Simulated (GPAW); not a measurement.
## A GW chain in GPAW: InF3 (R-3c)

Wanted: ground state, empty states, screening and self-energy for InF3 (R-3c).

Program: GPAW 26.7.0. Level of theory: LDA and many-body steps on it, plane waves. Results are calculated unless marked as measured.

**1. Starting point**

The structure is trigonal, space group R-3c (No. 167). Conventional cell: a = 5.204 Å, b = 5.204 Å, c = 14.723 Å, α = 90.00°, β = 90.00°, γ = 120.00°. Nearest to In lie 6 F at 2.08 Å. Nearest to F lie 2 In at 2.08 Å. Farther neighbours and most contacts between anions are not listed.

The cell and positions are those that the Materials Project relaxed with its own functionals (PBE, PBE+U or r2SCAN), kept fixed.

**2. Ground state**

This step: GPAW 26.7.0; DFT, LDA, plane waves, PAW.

The ground-state density comes first.

Input file run.py:

```python
import json
import numpy as np
from gpaw.mpi import world
from ase import Atoms
from gpaw import GPAW, PW, FermiDirac

atoms = Atoms(['In', 'In', 'F', 'F', 'F', 'F', 'F', 'F'],
    cell=[[2.6021411829, 1.5023469124, 4.9075061345],
      [-2.6021411829, 1.5023469124, 4.9075061345],
      [0.0000000000, -3.0046938249, 4.9075061345]],
    scaled_positions=[[0.5000000000, 0.5000000000, 0.5000000000],
      [0.0000000000, 0.0000000000, 0.0000000000],
      [0.3957092200, 0.7500000000, 0.1042907800],
      [0.7500000000, 0.1042907800, 0.3957092200],
      [0.8957092200, 0.6042907800, 0.2500000000],
      [0.2500000000, 0.8957092200, 0.6042907800],
      [0.6042907800, 0.2500000000, 0.8957092200],
      [0.1042907800, 0.3957092200, 0.7500000000]],
    pbc=(True, True, True))
calc = GPAW(mode=PW(600),
    xc='LDA',
    kpts={'size': (6, 6, 6), 'gamma': True},
    occupations=FermiDirac(0.001),
    nbands=-10,
    convergence={'density': 1e-6, 'bands': -3},
    maxiter=100,
    txt='gs.txt')
atoms.calc = calc
res = {'energy': atoms.get_potential_energy()}
kpts = calc.get_ibz_k_points()
res['kpts'] = kpts
res['eigenvalues'] = [calc.get_eigenvalues(kpt=k) for k in range(len(kpts))]
res['n_electrons'] = calc.get_number_of_electrons()
calc.write('gs.gpw')

if world.rank == 0:
    with open('result.json', 'w') as f:
        json.dump(res, f, default=lambda x: x.tolist())
```

On the command line:

```bash
> mpirun -n 12 gpaw python run.py
```

Numbers of over 12 decimals in the logs are rounded to 6 here.

What it wrote:

```text
__  _  _
 | _ |_)|_||  |
 |__||  | ||/\| - 26.7.0

Input parameters:
  mode=PW(ecut=600.0),
  convergence={'density': 1e-06, 'bands': -3},
  kpts=MonkhorstPack(size=(6, 6, 6), gamma=True),
  maxiter=100,
  nbands=-10,
  occupations=Occupations(name='fermi-dirac', width=0.001, fixmagmom=False),
  xc=XC(name='LDA')
  [... matrices ...]
Diagonalizing LCAO Hamiltonian
Converting LCAO to pw mode

        F      F
             F
            In
           F    F
         F

            In

Atoms  # Å, Bohr magnetons
|   | symbol |         x |         y |        z |    initial magnetic moments |
| 0 |     In |  0.000000 | -0.000000 | 7.361259 | ( 0.0000,  0.0000,  0.0000) |
| 1 |     In |  0.000000 |  0.000000 | 0.000000 | ( 0.0000,  0.0000,  0.0000) |
| 2 |      F | -0.921915 |  1.407891 | 6.134383 | ( 0.0000,  0.0000,  0.0000) |
| 3 |      F |  1.680227 |  0.094456 | 6.134383 | ( 0.0000,  0.0000,  0.0000) |
| 4 |      F |  0.758312 |  1.502347 | 8.588136 | ( 0.0000,  0.0000,  0.0000) |
| 5 |      F | -1.680227 | -0.094456 | 8.588136 | ( 0.0000,  0.0000,  0.0000) |
| 6 |      F |  0.921915 | -1.407891 | 8.588136 | ( 0.0000,  0.0000,  0.0000) |
| 7 |      F | -0.758312 | -1.502347 | 6.134383 | ( 0.0000,  0.0000,  0.0000) |

Unit cell  # Å
| periodic |         x |         y |        z |  lengths |    angles |
|      yes |  2.602141 |  1.502347 | 4.907506 | 5.754285 | 53.771033 |
|      yes | -2.602141 |  1.502347 | 4.907506 | 5.754285 | 53.771033 |
|      yes |  0.000000 | -3.004694 | 4.907506 | 5.754285 | 53.771033 |

Number of symmetries: 6
Symmetry operations  # r_c * U_cc + t_c -> r_c
|   | kind |            matrix            |
| 0 |  E   |  1, 0, 0,  0, 1, 0,  0, 0, 1 |
| 1 |  C3  |  0, 1, 0,  0, 0, 1,  1, 0, 0 |
| 2 |  C3  |  0, 0, 1,  1, 0, 0,  0, 1, 0 |
| 3 |  S6  |  0, 0,-1, -1, 0, 0,  0,-1, 0 |
| 4 |  S6  |  0,-1, 0,  0, 0,-1, -1, 0, 0 |
| 5 |  i   | -1, 0, 0,  0,-1, 0,  0, 0,-1 |

BZ-sampling:
  Number of BZ points: 216
  Number of IBZ points: 40

  Monkhorst-Pack size: [6, 6, 6]
  Monkhorst-Pack shift: [0.083333, 0.083333, 0.083333]

K-points  # in reciprocal-cell coordinates
|     |                                coordinates |     weight |
|   0 | (  0.00000000,   0.00000000,   0.00000000) | 0.00462963 |
|   1 | (  0.16666667,   0.00000000,  -0.16666667) | 0.02777778 |
|   2 | (  0.16666667,   0.00000000,   0.00000000) | 0.02777778 |
|   3 | (  0.16666667,   0.16666667,  -0.16666667) | 0.02777778 |
|   4 | (  0.16666667,   0.16666667,   0.00000000) | 0.02777778 |
|   5 | (  0.16666667,   0.16666667,   0.16666667) | 0.00925926 |
|   6 | (  0.33333333,  -0.16666667,  -0.33333333) | 0.02777778 |
|   7 | (  0.33333333,  -0.16666667,  -0.16666667) | 0.02777778 |
|   8 | (  0.33333333,  -0.16666667,   0.00000000) | 0.02777778 |
|   9 | (  0.33333333,  -0.16666667,   0.16666667) | 0.02777778 |
| ... |                                            |            |
|  39 | (  0.50000000,   0.50000000,   0.50000000) | 0.00462963 |

Plane wave coefficients: 3895
Cutoff: 600.0 eV

Spin-components: 1 (collinear spins)
Bands:           44
Projectors:      42
Spin-degeneracy: 2
Datatype:        complex128

  Storage: CPU
  Wave functions: 109_683_200 bytes (9_140_266 per core)
  Projectors: 69_798_400 bytes (5_816_533 per core)
  [... matrices ...]
Parallelization:
  kpt:    6
  domain: 2
  band:   1

Density:
  Valence electrons: 68.0
  Components: 1
  Grid points: [35 35 35]
  Charge: 0.0  # |e|

Potential:
  Grid points: [35 35 35]

species:
  In:
    name:    Indium
    Z:       49.0
    valence: 13
    core:    36
    charge:  0.0  # [|e|]
    compensation charges:
      type: gauss
      rc: 0.36  # [Å]
      lmax: 2
    cutoffs:
      filter: 2.09  # [Å]
      core: 2.48  # [Å]
    projectors
    | kind |    occ | energy [eV] | rcut [Å] |
    |   5s |  2.000 |      -8.474 |    1.185 |
    |   5p |  1.000 |      -2.700 |    1.244 |
    |   4d | 10.000 |     -18.723 |    1.148 |
    |    s |        |      18.738 |    1.185 |
    |    p |        |      24.512 |    1.244 |
    |    d |        |       8.489 |    1.148 |

    Using partial waves for In as LCAO basis

  F:
    name:    Fluorine
    Z:       9.0
    valence: 7
    core:    2
    charge:  0.0  # [|e|]
    compensation charges:
      type: gauss
      rc: 0.20  # [Å]
      lmax: 2
    cutoffs:
      filter: 1.14  # [Å]
      core: 0.74  # [Å]
    projectors
    | kind |    occ | energy [eV] | rcut [Å] |
    |   2s |  2.000 |     -29.647 |    0.635 |
    |   2p |  5.000 |     -11.293 |    0.635 |
    |    s |        |      -2.435 |    0.635 |
    |    p |        |      15.918 |    0.635 |
    |    d |        |       0.000 |    0.635 |

    Using partial waves for F as LCAO basis

Reference energy: -335862.333596  # eV

eigensolver:
  PPCG
  Converge bands: -3
  niter=2

density mixing:
  MSR1-Mixer
  Pratt-step length: 0.05
  Maximum mixing coefficient: 0.75
  Old densities: 10
  SVD Regularization: 0.005
  Good broyden scale: 1.0
  Trust region scale: 1.0
  Backstep threshold: 4.0
  History deletion threshold: 6.0
  Fourier metric: weight=20.0, sigma=0.015

occupation numbers:
  Fermi-Dirac:
    width: 0.0010  # eV

poisson solver:
  ecut: 4800.0  # eV

xc functional:
  name: None

Initialization done in: 3.705 s

convergence criteria:
- Maximum integral of absolute [dens]ity change: 1e-06 electrons / valence electron
- Maximum [total energy] change in last 3 cyles: 0.0005 eV / valence electron
- Maximum integral of absolute [eigenst]ate change: 4e-08 eV^2 / valence electron
maximum number of iterations: 100

SCF iterations
|iter     |     time |      energy | eigst |  dens |
|iter:   1|  |  -44.337021 | +0.17 |       |
|iter:   2|  |  -43.413084 | -0.58 | -1.05 |
|iter:   3|  |  -40.582247 | -0.34 | -1.10 |
|iter:   4|  |  -40.503024 | -1.29 | -1.56 |
|iter:   5|  |  -40.489068 | -1.84 | -1.91 |
|iter:   6|  |  -40.489003c| -2.53 | -2.93 |
|iter:   7|  |  -40.489004c| -3.10 | -3.36 |
|iter:   8|  |  -40.489004c| -3.62 | -4.25 |
|iter:   9|  |  -40.489004c| -4.18 | -5.03 |
|iter:  10|  |  -40.489004c| -4.68 | -5.56 |
|iter:  11|  |  -40.489004c| -5.21 | -6.34c|
|iter:  12|  |  -40.489004c| -5.69 | -6.89c|
|iter:  13|  |  -40.489004c| -6.17 | -7.59c|
|iter:  14|  |  -40.489004c| -6.60 | -8.43c|
|iter:  15|  |  -40.489004c| -7.06 | -8.93c|
|iter:  16|  |  -40.489004c| -7.57c| -9.39c|

Converged in 16 steps
SCF loop duration: 28.098 s (1.756 s/step)
Energy contributions relative to reference atoms: (reference = -335862.333596)
  [... matrices ...]
Energy contributions:
  Kinetic:          85.327288
  Coulomb:         -79.925641
  Zero:              0.850203
  External:          0.000000
  Xc:              -46.740855
  Entropy:          -0.000000
  Spinorbit:         0.000000
  ----------------------------
  Free energy:     -40.489004
  Extrapolated:    -40.489004

dipole moment: (-0.000000, 0.000000, -48.457894)  # |e|*Ang

Fermi level: 0.378
Eigenvalues  # (at kpt = [0.000, 0.000, 0.000])
| band index |      eig [eV] | occ [0-2] |
|          0 |       -21.007 |     2.000 |
|        ... |               |           |
|         26 |        -1.610 |     2.000 |
|         27 |        -1.307 |     2.000 |
|         28 |        -1.186 |     2.000 |
|         29 |        -1.186 |     2.000 |
|         30 |        -1.164 |     2.000 |
|         31 |        -1.164 |     2.000 |
|         32 |        -1.022 |     2.000 |
|         33 |        -1.022 |     2.000 |
|         34 |         3.014 |     0.000 |
[...]
|         38 |        10.490 |     0.000 |
|         39 |        11.498 |     0.000 |
|         40 |        12.407 |     0.000 |
|         41 |        12.407 |     0.000 |
|        ... |               |           |
|         43 |        13.182 |     0.000 |

Gap: 4.001 eV
Transition (v -> c):
  (s=0, k=36, n=33, [0.50, 0.50, 0.00]) -> (s=0, k=0, n=34, [0.00, 0.00, 0.00])
Direct/indirect transitions are different
Direct gap: 4.036 eV
Transition at: (s=0, k=0, n=33, [0.00, 0.00, 0.00])
# Writing to gs.gpw (mode='')
  [... matrices ...]
```

The job ended after 35 s (12 MPI ranks of AMD EPYC 7R43, shared host; peak memory 2.4 GiB).

Numbers from this step:

```
total energy               : -40.49 eV
gap                        : 4.001 eV
k of the valence top       : 0.5, 0.5, 0
k of the conduction bottom : 0, 0, 0
least direct gap           : 4.036 eV
```

The gap is indirect, with the least direct gap 0.03 eV higher.

**3. Empty states on the mesh, 4×4×4 mesh, 539 bands**

The sums over transitions need many empty states on a uniform mesh; this step solves for them.

Input file run.py:

```python
import json
import numpy as np
from gpaw.mpi import world
from gpaw import GPAW

calc = GPAW('gs.gpw').fixed_density(kpts={'size': (4, 4, 4), 'gamma': True},
    parallel={'domain': 1, 'band': 1},
    txt='nscf.txt')
calc.diagonalize_full_hamiltonian(nbands=539)
calc.write('full.gpw', mode='all')
res = {}
kpts = calc.get_ibz_k_points()
res['kpts'] = kpts
res['eigenvalues'] = [calc.get_eigenvalues(kpt=k) for k in range(len(kpts))]
res['n_electrons'] = calc.get_number_of_electrons()

if world.rank == 0:
    with open('result.json', 'w') as f:
        json.dump(res, f, default=lambda x: x.tolist())
```

On the command line:

```bash
> mpirun -n 12 gpaw python run.py
```

What it wrote:

```text
Diagonalizing LCAO Hamiltonian
Converting LCAO to pw mode
convergence criteria:
- Maximum integral of absolute [eigenst]ate change: 4e-08 eV^2 / valence electron
maximum number of iterations: 100

SCF iterations
|iter     |     time |      energy | eigst |  dens |
|iter:   1|  |             | +0.50 |       |
|iter:   2|  |             | -0.65 |       |
|iter:   3|  |             | -1.38 |       |
[...]
|iter:  14|  |             | -6.55 |       |
|iter:  15|  |             | -6.99 |       |
|iter:  16|  |             | -7.46c|       |
SCF steps: 16
  __  _  _
 | _ |_)|_||  |
 |__||  | ||/\| - 26.7.0

Input parameters:
  mode=PW(ecut=600.0),
  convergence={'density': 1e-06, 'bands': -3},
  gpts=array([35, 35, 35]),
  kpts=MonkhorstPack(size=(4, 4, 4), gamma=True),
  maxiter=100,
  nbands=44,
  occupations=Occupations(name='fermi-dirac', width=0.001, fixmagmom=False),
  parallel={'domain': 1, 'band': 1},
  xc=XC(name='LDA')
Matrix size: 3895x3895
# Writing to full.gpw (mode='all')
  [... matrices ...]

timing:  # [seconds]
  Total: 102.452  # ━━━━━━━━━━━━━━━━━━━━━━━━━━━━━━━━━━━━━━━━━━━━━━━━━━━━━━━━━
```

The job ended after 2 min (12 MPI ranks; peak memory 14 GiB; 24 min of CPU time).

This step gave:

- gap: 4.001 eV
- k of the valence top: 0.5, 0.5, 0
- k of the conduction bottom: 0, 0, 0
- least direct gap: 4.036 eV
- k points computed: 14
- lowest point of the top converged band, above the valence top: 151.3178 eV

On this mesh the gap is 4.001 eV.

**4. Screening and self-energy, 4×4×4 mesh, 245 bands, screening to 96 eV**

G0W0 replaces the xc potential by the self-energy, built once from these orbitals. Only a window of levels is corrected, while the sums run over the empty bands that the input names.

This step: G0W0 on LDA, plane waves, PAW.

Input file run.py:

```python
import json
import numpy as np
from gpaw.mpi import world
from gpaw.response.g0w0 import G0W0

gw = G0W0('full.gpw',
    filename='gw',
    kpts=[0, 11],
    bands=(32, 36),
    ecut=96,
    nbands=245,
    integrate_gamma='WS',
    ppa=True)
gw.calculate()
res = {mode: {k: v for k, v in r.items() if k != 'sigma_eskwn'}
       for mode, r in gw.all_results.items()}

if world.rank == 0:
    with open('result.json', 'w') as f:
        json.dump(res, f, default=lambda x: x.tolist())
```

On the command line:

```bash
> mpirun -n 12 gpaw python run.py
```

What it wrote:

```text
Using integrator: PointIntegrator
FrequencyGridDescriptor(from 0.000+0.000j to 0.000+27.211j eV, 2 points)
Nonperiodic BCs:  [False False False]
Using integrator: PointIntegrator
FrequencyGridDescriptor(from 0.000+0.000j to 0.000+27.211j eV, 2 points)
Nonperiodic BCs:  [False False False]
  ___  _ _ _
 |   || | | |
 | | || | | |
 |__ ||_____|
 |___|

BZ k-points: Symmetries present (total): 6

  [... matrices ...]
64 k-points: 4 x 4 x 4 Monkhorst-Pack grid + [1/8,1/8,1/8]
14 k-points in the irreducible part of the Brillouin zone
       k-points in crystal coordinates                weights
   0:     0.00000000    0.00000000    0.00000000          1/64
   1:     0.25000000    0.00000000   -0.25000000          6/64
   2:     0.25000000    0.00000000    0.00000000          6/64
   3:     0.25000000    0.25000000   -0.25000000          6/64
   4:     0.25000000    0.25000000    0.00000000          6/64
   5:     0.25000000    0.25000000    0.25000000          2/64
   6:     0.50000000    0.00000000    0.00000000          3/64
   7:     0.50000000    0.00000000    0.25000000          6/64
   8:     0.50000000    0.25000000   -0.25000000          6/64
   9:     0.50000000    0.25000000    0.00000000          6/64
          ...
  13:     0.50000000    0.50000000    0.50000000          1/64

Distributing spins, k-points and bands (1 x 2 x 4) over 12 processes
Number of blocks: 1

Quasi particle states:
k-points (IBZ indices): [0, 11]
Band range: (32, 36)
  [... matrices ...]
Computational parameters:
Plane wave cut-off: 96 eV
Number of bands: 245
Coulomb cutoff: None
Broadening: 0.1 eV

fxc modes: GW
Kernel: RPA
Using Godby-Needs plasmon-pole approximation:
  Fitting energy: i*E0, E0 = 1.000 Hartree
Summing all q:

Calculating screened Coulomb potential
No Coulomb truncation
FrequencyGridDescriptor(from 0.000+0.000j to 0.000+27.211j eV, 2 points)
Removing empty qpoint cache files...

Calculating chi0 body with:
    Ground state adapter containing:
    Number of spins: 1
    Number of kpoints: 64
    Number of irreducible kpoints: 14
    Number of completely occupied states: 34
    Number of partially occupied states: 34
    Occupied states memory: 22.243500 M / cpu

    Linear response parametrization:
    q_c: [0.0, 0.0, 0.0]
    Number of frequency points: 2
    Planewave cutoff: 96.0
    Number of bands: 245
    Number of planewaves: 241
    Broadening (eta): 1e-06
    comm.size: 12
    kncomm.size: 12
    blockcomm.size: 1

    Memory estimate of potentially large arrays:
        chi0_wGG: 1.772491 M / cpu
Integrating chi0 body.

Symmetries of q_c:
    Direct symmetries (Uq -> q): 6
    Indirect symmetries (TUq -> q): 0
In total 6 allowed symmetries.

  [... matrices ...]
14 groups of equivalent kpoints. 78.125% reduction.

Integral kind: response function
Integrating chi0 head and wings.

Symmetries of q_c:
    Direct symmetries (Uq -> q): 6
    Indirect symmetries (TUq -> q): 0
In total 6 allowed symmetries.

  [... matrices ...]
14 groups of equivalent kpoints. 78.125% reduction.

Integral kind: response function wings

Calculating chi0 body with:
    Ground state adapter containing:
    Number of spins: 1
    Number of kpoints: 64
    Number of irreducible kpoints: 14
    Number of completely occupied states: 34
    Number of partially occupied states: 34
    Occupied states memory: 22.243500 M / cpu

[... the further q-points ...]

Results:
f:      Occupation numbers
eps:     KS-eigenvalues [eV]
vxc:     KS vxc [eV]
exx:     Exact exchange [eV]
sigma:   Self-energies [eV]
dsigma:  Self-energy derivatives
Z:       Renormalization factors
qp:      QP-energies [eV]

k-point 0 (0): (0.000, 0.000, 0.000)                GW
band       f     eps     vxc     exx   sigma  dsigma       Z      qp
                                                                   GW
  32   1.000  -1.022 -24.799 -32.263   5.441  -0.260   0.794  -2.628
  33   1.000  -1.022 -24.799 -32.263   5.441  -0.260   0.794  -2.628
  34   0.000   3.014 -16.532 -11.641  -2.689  -0.153   0.867   4.923
  35   0.000   8.480 -22.189 -15.062  -3.314  -0.210   0.827  11.631

k-point 1 (11): (0.500, 0.500, 0.000)                GW
band       f     eps     vxc     exx   sigma  dsigma       Z      qp
                                                                   GW
  32   1.000  -1.099 -26.206 -32.908   4.953  -0.244   0.804  -2.505
  33   1.000  -0.987 -24.831 -32.313   5.456  -0.260   0.794  -2.595
  34   0.000   5.573 -20.209 -14.518  -2.740  -0.177   0.850   8.081
  35   0.000   7.135 -21.280 -14.818  -3.048  -0.187   0.842  10.011
```

Elapsed: 11 min, on 12 MPI ranks; peak memory 6.2 GiB; 2.2 h of CPU time.

This step gave:

```yaml
g0w0_gap_on_the_points_computed: 7.428 eV
least_direct_g0w0_gap_on_the_computed_points: 7.550 eV
z_at_the_valence_top: 0.8039
z_at_the_conduction_bottom: 0.8670
starting_gap_on_the_mesh: 4.001 eV
k_of_the_valence_top: 0.5, 0.5, 0
k_of_the_conduction_bottom: 0, 0, 0
```

The gap on the mesh goes from 4.00 eV to 7.43 eV, a correction of +3.43 eV.

Limits: finite bands, cutoff and mesh; no spin-orbit coupling. v1 is the top filled band, c1 the lowest empty one. Levels before and after the correction, in eV, zero at the valence-band top of each column:

|  | conduction bottom | valence top |
| --- | --- | --- |
| Kohn-Sham | 4.00 | 0.00 |
| G0W0 | 7.43 | 0.00 |

|  | level | energy (eV) |
| --- | --- | --- |
| Kohn-Sham | Γ v2-v1 | -0.035 |
| Kohn-Sham | Γ c1 | 4.001 |
| Kohn-Sham | Γ c2 | 9.467 |
| Kohn-Sham | (0.5 0.5 0) v2 | -0.112 |
| Kohn-Sham | (0.5 0.5 0) v1 | 0.000 |
| Kohn-Sham | (0.5 0.5 0) c1 | 6.560 |
| Kohn-Sham | (0.5 0.5 0) c2 | 8.122 |
| G0W0 | Γ v2-v1 | -0.123 |
| G0W0 | Γ c1 | 7.428 |
| G0W0 | Γ c2 | 14.136 |
| G0W0 | (0.5 0.5 0) v2 | 0.000 |
| G0W0 | (0.5 0.5 0) v1 | -0.090 |
| G0W0 | (0.5 0.5 0) c1 | 10.586 |
| G0W0 | (0.5 0.5 0) c2 | 12.516 |

**5. Where the time went**

Times are wall times on 12 MPI ranks of AMD EPYC 7R43, shared host, good to a factor of about two.

| step | time | share | memory (GiB) |
| --- | --- | --- | --- |
| ground state | 35 s | 4 % | 2.4 |
| empty states on the mesh | 2 min | 15 % | 14 |
| screening and self-energy | 11 min | 81 % | 6.2 |

**6. Results**

```json
{
 "LDA gap": "4.00 eV, indirect (only 35 meV under the direct gap)",
 "G0W0 gap on the mesh": "7.43 eV",
 "GW settings": "4×4×4 mesh, 245 bands, screening to 96 eV, Godby-Needs plasmon pole",
 "known limits": "not at the basis limit; no spin-orbit coupling"
}
```

G0W0 moves the gap on the mesh from 4.00 eV to 7.43 eV (+3.43 eV), with Z of 0.80 and 0.87 at the edges. Only 2 of the mesh's irreducible points were corrected, so a valley elsewhere could overtake. The dearest step here is «screening and self-energy». Bands and cutoff are finite, so the gap is not at the basis limit. The miss can reach some tenths of an eV and take either sign; the mesh is an error of its own. These stock PAW sets were not made for GW. In the G0W0 run levels were corrected at 2 k points alone, so a gap called «on the mesh» is the least over those, and an edge elsewhere would be missed. The many-body steps are scalar-relativistic: spin-orbit coupling is not in them.

[Paths, hosts, dates, memory and timing lines, banners, echoed tables and standing remarks are left out of the program output.]

[Logs are printed without paths, hosts, clocks, repeated set-up lines and the standing remarks that a program may print on its own settings, such as how far it seeks lower states.]

[Runs of the session that timed out or met a known fault of the program may be left out.]

[Hosts, paths, dates, database ids (printed as entryN), source tags and the programs' standing remarks are cut or masked in the printed files.]
